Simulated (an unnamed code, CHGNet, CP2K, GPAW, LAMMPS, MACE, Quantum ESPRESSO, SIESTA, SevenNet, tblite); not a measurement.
**How far do other methods lie from plane waves? Water on Al(100) at 300 K (96 atoms)**

One geometry of water on Al(100) at 300 K (96 atoms) is solved by several programs and methods. How far do their forces lie from a plane-wave PBE run?

Results are calculated, not measured.

## Step 1: The structure

The cell holds 96 atoms (36 Al, 20 O and 40 H), with edges of 8.59, 8.59 and 16.81 Å. Recipe: 20 H2O placed at random, at 0.997 g/cm³, on a fixed slab of Al(100), 4 layers of 3 x 3 atoms, a = 4.05 Å, filling the gap to the slab's periodic image; overlaps pushed apart, then 10 ps at 400 K with 12-6 metals of Heinz, Vaia, Farmer and Naik (J. Phys. Chem. C 112, 17281 (2008)); SPC/E water (Berendsen, Grigera and Straatsma, J. Phys. Chem. 91, 6269 (1987)). Snapshot after 20 ps at 300 K and fixed volume. The density is 1.78 g/cm³.

## Step 2: The reference input

Quantum ESPRESSO 7.5: Kohn-Sham DFT, PBE, SSSP efficiency 1.3.0 pseudopotentials, plane waves. Its input, pw.in:

```
&control
  calculation = 'scf'
  pseudo_dir = './pseudo'
  outdir = './tmp'
  disk_io = 'none'
  tprnfor = .true.
  tstress = .true.
/
&system
  ibrav = 0
  nat = 96
  ntyp = 3
  ecutwfc = 60
  ecutrho = 480
  nosym = .true.
  occupations = 'smearing'
  smearing = 'fd'
  degauss = 0.003675
/
&electrons
  conv_thr = 4.8e-07
  electron_maxstep = 100
  mixing_beta = 0.2
  mixing_mode = 'local-TF'
  diagonalization = 'david'
/
ATOMIC_SPECIES
Al 26.982 Al.upf
O 15.999 O.upf
H 1.008 H.upf
CELL_PARAMETERS angstrom
8.59135 0.00000 0.00000
0.00000 8.59135 0.00000
0.00000 0.00000 16.80510
ATOMIC_POSITIONS crystal
Al 0.16667 0.16667 0.00000
Al 0.50000 0.16667 0.00000
Al 0.83334 0.16667 0.00000
Al 0.16667 0.50000 0.00000
[... 90 atom lines left out ...]
H 0.03846 0.09930 0.52949
H 0.17221 0.96449 0.52541
K_POINTS gamma
```

```console
$ OMP_NUM_THREADS=1 mpirun -np 4 pw.x -in pw.in > output.txt
```

Wall time 4.1 min (4 MPI ranks of Arm Neoverse V2, shared host); peak memory 4.3 GiB; 17 min of CPU time.

It converged with an r.m.s. force component of 0.53 eV/Å and a pressure of -0.46 GPa.

## Step 3: The other programs

- CHGNet: machine-learned potential, published weights.
- CP2K 2026.2: Gaussian basis with GTH pseudopotentials and a plane-wave density; labels give functional, basis (MOLOPT sets; SR short-range, UZH the newer set with its own potentials), grid cutoff/relative cutoff and solver (OT: orbital transformation; TRS4, TC2, SIGN: linear-scaling purification with its sparsity filter), or its built-in tight binding.
- GPAW 26.7.0: PAW with atomic orbitals (LCAO), plane waves or a real-space grid of spacing h.
- MACE: machine-learned potential, published weights.
- SIESTA 5.4.2: numerical atomic orbitals, whose automatically made sets are far from complete, with PseudoDojo norm-conserving potentials that we converted to its format (checked against plane waves on the same files for H, C, O, Si, Ge and Ca alone); labels give functional, basis size, energy shift and mesh cutoff.
- SevenNet: machine-learned potential, published weights.
- tblite 0.8.0: extended tight binding, driven from Python.

All use the same cell and atoms, and the electronic-structure runs the same k-mesh.

## Step 4: Side by side

Differences are against the reference: forces as r.m.s. over components, share as that over the reference's r.m.s. force, slope as the fitted ratio of a run's forces to the reference's.

```
                                                               run  Δ force, r.m.s. (meV/Å)  share (%)   slope  Δ pressure (GPa)  cores  CPU time  memory (GiB)
                                                         reference                        -          -       -                 -      4    17 min           4.3
                                            CHGNet 0.3.0 potential                      230       43.0   0.630            0.0207      1         -             -
             CP2K BLYP, DZVP-MOLOPT-SR, 600/50 Ry, diagonalisation                     77.0       14.4   1.033              2.26      2         -             -
           CP2K PBE+D3, DZVP-MOLOPT-SR, 600/50 Ry, diagonalisation                     37.4       7.01   1.035            -0.940      2         -             -
     CP2K PBE, DZVP-MOLOPT (SR for Al), 600/50 Ry, diagonalisation                     52.4       9.81   0.993             0.170      4         -             -
     CP2K PBE, DZVP-MOLOPT-SR, 300/50 Ry, diagonalisation (coarse)                     71.4       13.4   1.036            0.0829      2         -             -
     CP2K PBE, DZVP-MOLOPT-SR, 420/50 Ry, diagonalisation (coarse)                     47.4       8.88   1.025            0.0533      2         -             -
              CP2K PBE, DZVP-MOLOPT-SR, 600/50 Ry, diagonalisation                     34.7       6.50   1.025             0.045      2         -             -
      CP2K PBE, SZV-MOLOPT-SR, 600/50 Ry, diagonalisation (coarse)                     1314        246  -0.402              7.58      1         -             -
                   CP2K PBE, TZV2P-UZH, 600/50 Ry, diagonalisation                     38.5       7.20   0.971             0.166      4         -             -
                                      GPAW PBE, LCAO dzp, h 0.18 Å                      302       56.6   0.699                 -      2         -             -
                GPAW PBE, LCAO dzp, h 0.18 Å, other mixer settings                      303       56.8   0.699                 -      2         -             -
                        GPAW PBE, LCAO szp(dzp), h 0.18 Å (coarse)                     1211        227  -0.189                 -      1         -             -
                                   GPAW revPBE, LCAO dzp, h 0.18 Å                      260       48.8   0.769                 -      2         -             -
                                      MACE MP-0b3 medium potential                      285       53.3   0.625            -0.622      1         -             -
              SIESTA PBE, DZP, shift 0.01 Ry, mesh 150 Ry (coarse)                      164       30.8   0.832            -0.237      1         -             -
                       SIESTA PBE, DZP, shift 0.01 Ry, mesh 500 Ry                      161       30.1   0.836            -0.230      2         -             -
              SIESTA PBE, DZP, shift 0.04 Ry, mesh 500 Ry (coarse)                      191       35.8   0.930             -2.97      2         -             -
               SIESTA PBE, SZ, shift 0.01 Ry, mesh 500 Ry (coarse)                     2210        414  -1.460              11.3      1         -             -
SIESTA optB88-vdW, PBE potentials, DZP, shift 0.01 Ry, mesh 500 Ry                      204       38.2   0.757              1.08      4         -             -
                                           SevenNet l3i5 potential                      234       43.7   0.683            -0.263      1         -             -
                                                   tblite GFN2-xTB                      324       60.7   0.917             -2.54      1         -             -
```

Rows marked coarse were listed beforehand as settings not expected to be converged; some can still land near the reference.

Left out of this page: tblite IPEA1-xTB (killed or ended with an error).

Runs without a result: CP2K GFN1-xTB, diagonalisation (not converged).

CPU time is summed over cores on shared hosts, so it is rough.

## Step 5: Findings

Forces lie from 6.5 % (CP2K PBE, DZVP-MOLOPT-SR, 600/50 Ry, diagonalisation) to 414 % (SIESTA PBE, SZ, shift 0.01 Ry, mesh 500 Ry, coarse) of the reference's r.m.s. force of 0.53 eV/Å away from it. The PBE runs in local orbitals, coarse settings apart, differ by 6.5 % (CP2K PBE, DZVP-MOLOPT-SR, 600/50 Ry, diagonalisation) to 57 % (GPAW PBE, LCAO dzp, h 0.18 Å, other mixer settings); basis, grid and potentials can all enter. Tight binding differs by 61 % (tblite GFN2-xTB); it is another model, with fitted parameters of its own, and the xTB methods hold dispersion. Machine-learned potentials differ by 43 % (CHGNet 0.3.0 potential) to 53 % (MACE MP-0b3 medium potential); they were trained on other programs' data. Among those trained on PBE data the slope goes as low as 0.62, with a correlation of 0.86, so directions differ as well as sizes.

Rows with another functional or a dispersion term differ by 7.0 % (CP2K PBE+D3, DZVP-MOLOPT-SR, 600/50 Ry, diagonalisation) to 49 % (GPAW revPBE, LCAO dzp, h 0.18 Å), which mixes the change of model with differences of basis and potentials, some of them made for another functional. Runs with settings chosen to be coarse differ by 8.9 % (CP2K PBE, DZVP-MOLOPT-SR, 420/50 Ry, diagonalisation) to 414 % (SIESTA PBE, SZ, shift 0.01 Ry, mesh 500 Ry), their programs' other errors included. In GPAW PBE, LCAO dzp, h 0.18 Å the difference has nearly one length on every H (0.60 eV/Å) and points along its bond, outwards: this method prefers longer bonds, and stiff bonds to hydrogen turn a small shift into a large force. From CP2K PBE, DZVP-MOLOPT-SR, 300/50 Ry, diagonalisation to the finer CP2K PBE, DZVP-MOLOPT-SR, 600/50 Ry, diagonalisation the share falls from 13 to 6.5 %. From SIESTA PBE, DZP, shift 0.01 Ry, mesh 150 Ry to the finer SIESTA PBE, DZP, shift 0.01 Ry, mesh 500 Ry the share goes from 30.8 to 30.1 %, so the grid isn't what parts these runs from the reference. Pressures at PBE, coarse settings apart, lie -0.23 to +0.17 GPa from the reference's.

Caveats: Periodic xTB results under one method name differ between programs and library versions. With short bonds to hydrogen, sets of potentials differ among themselves by several per cent in forces even at converged cutoffs, so the reference isn't exact here either. The reference's pressure holds the uncorrected Pulay stress of its 60 Ry basis, so small pressure differences may be the reference's own error. Machine-learned potentials mimic data converged in k, so the reference's own k-point error enters their differences. The network of contacts between molecules at the start is that of the classical potential that made the cell, and needn't be the one that DFT or experiment would give. The reference's PBE has no dispersion term, which matters for the binding between molecules or layers. The electronic-structure runs sample only Γ, in a cell whose shortest periodic width is 9 Å, which is coarse for a cell with partly filled levels. Where levels are smeared, the DFT runs use Fermi–Dirac occupations at 580 K (0.05 eV), and energies are free energies. The reference's cutoffs and mesh weren't converged further here.

[Logs are printed without paths, hosts, clocks, repeated set-up lines and the standing remarks that a program may print on its own settings, such as how far it seeks lower states.]

[Hosts, paths, dates, database ids (printed as entryN), source tags and the programs' standing remarks are cut or masked in the printed files.]

[Cells were taken only where this reference lay near another plane-wave run.]
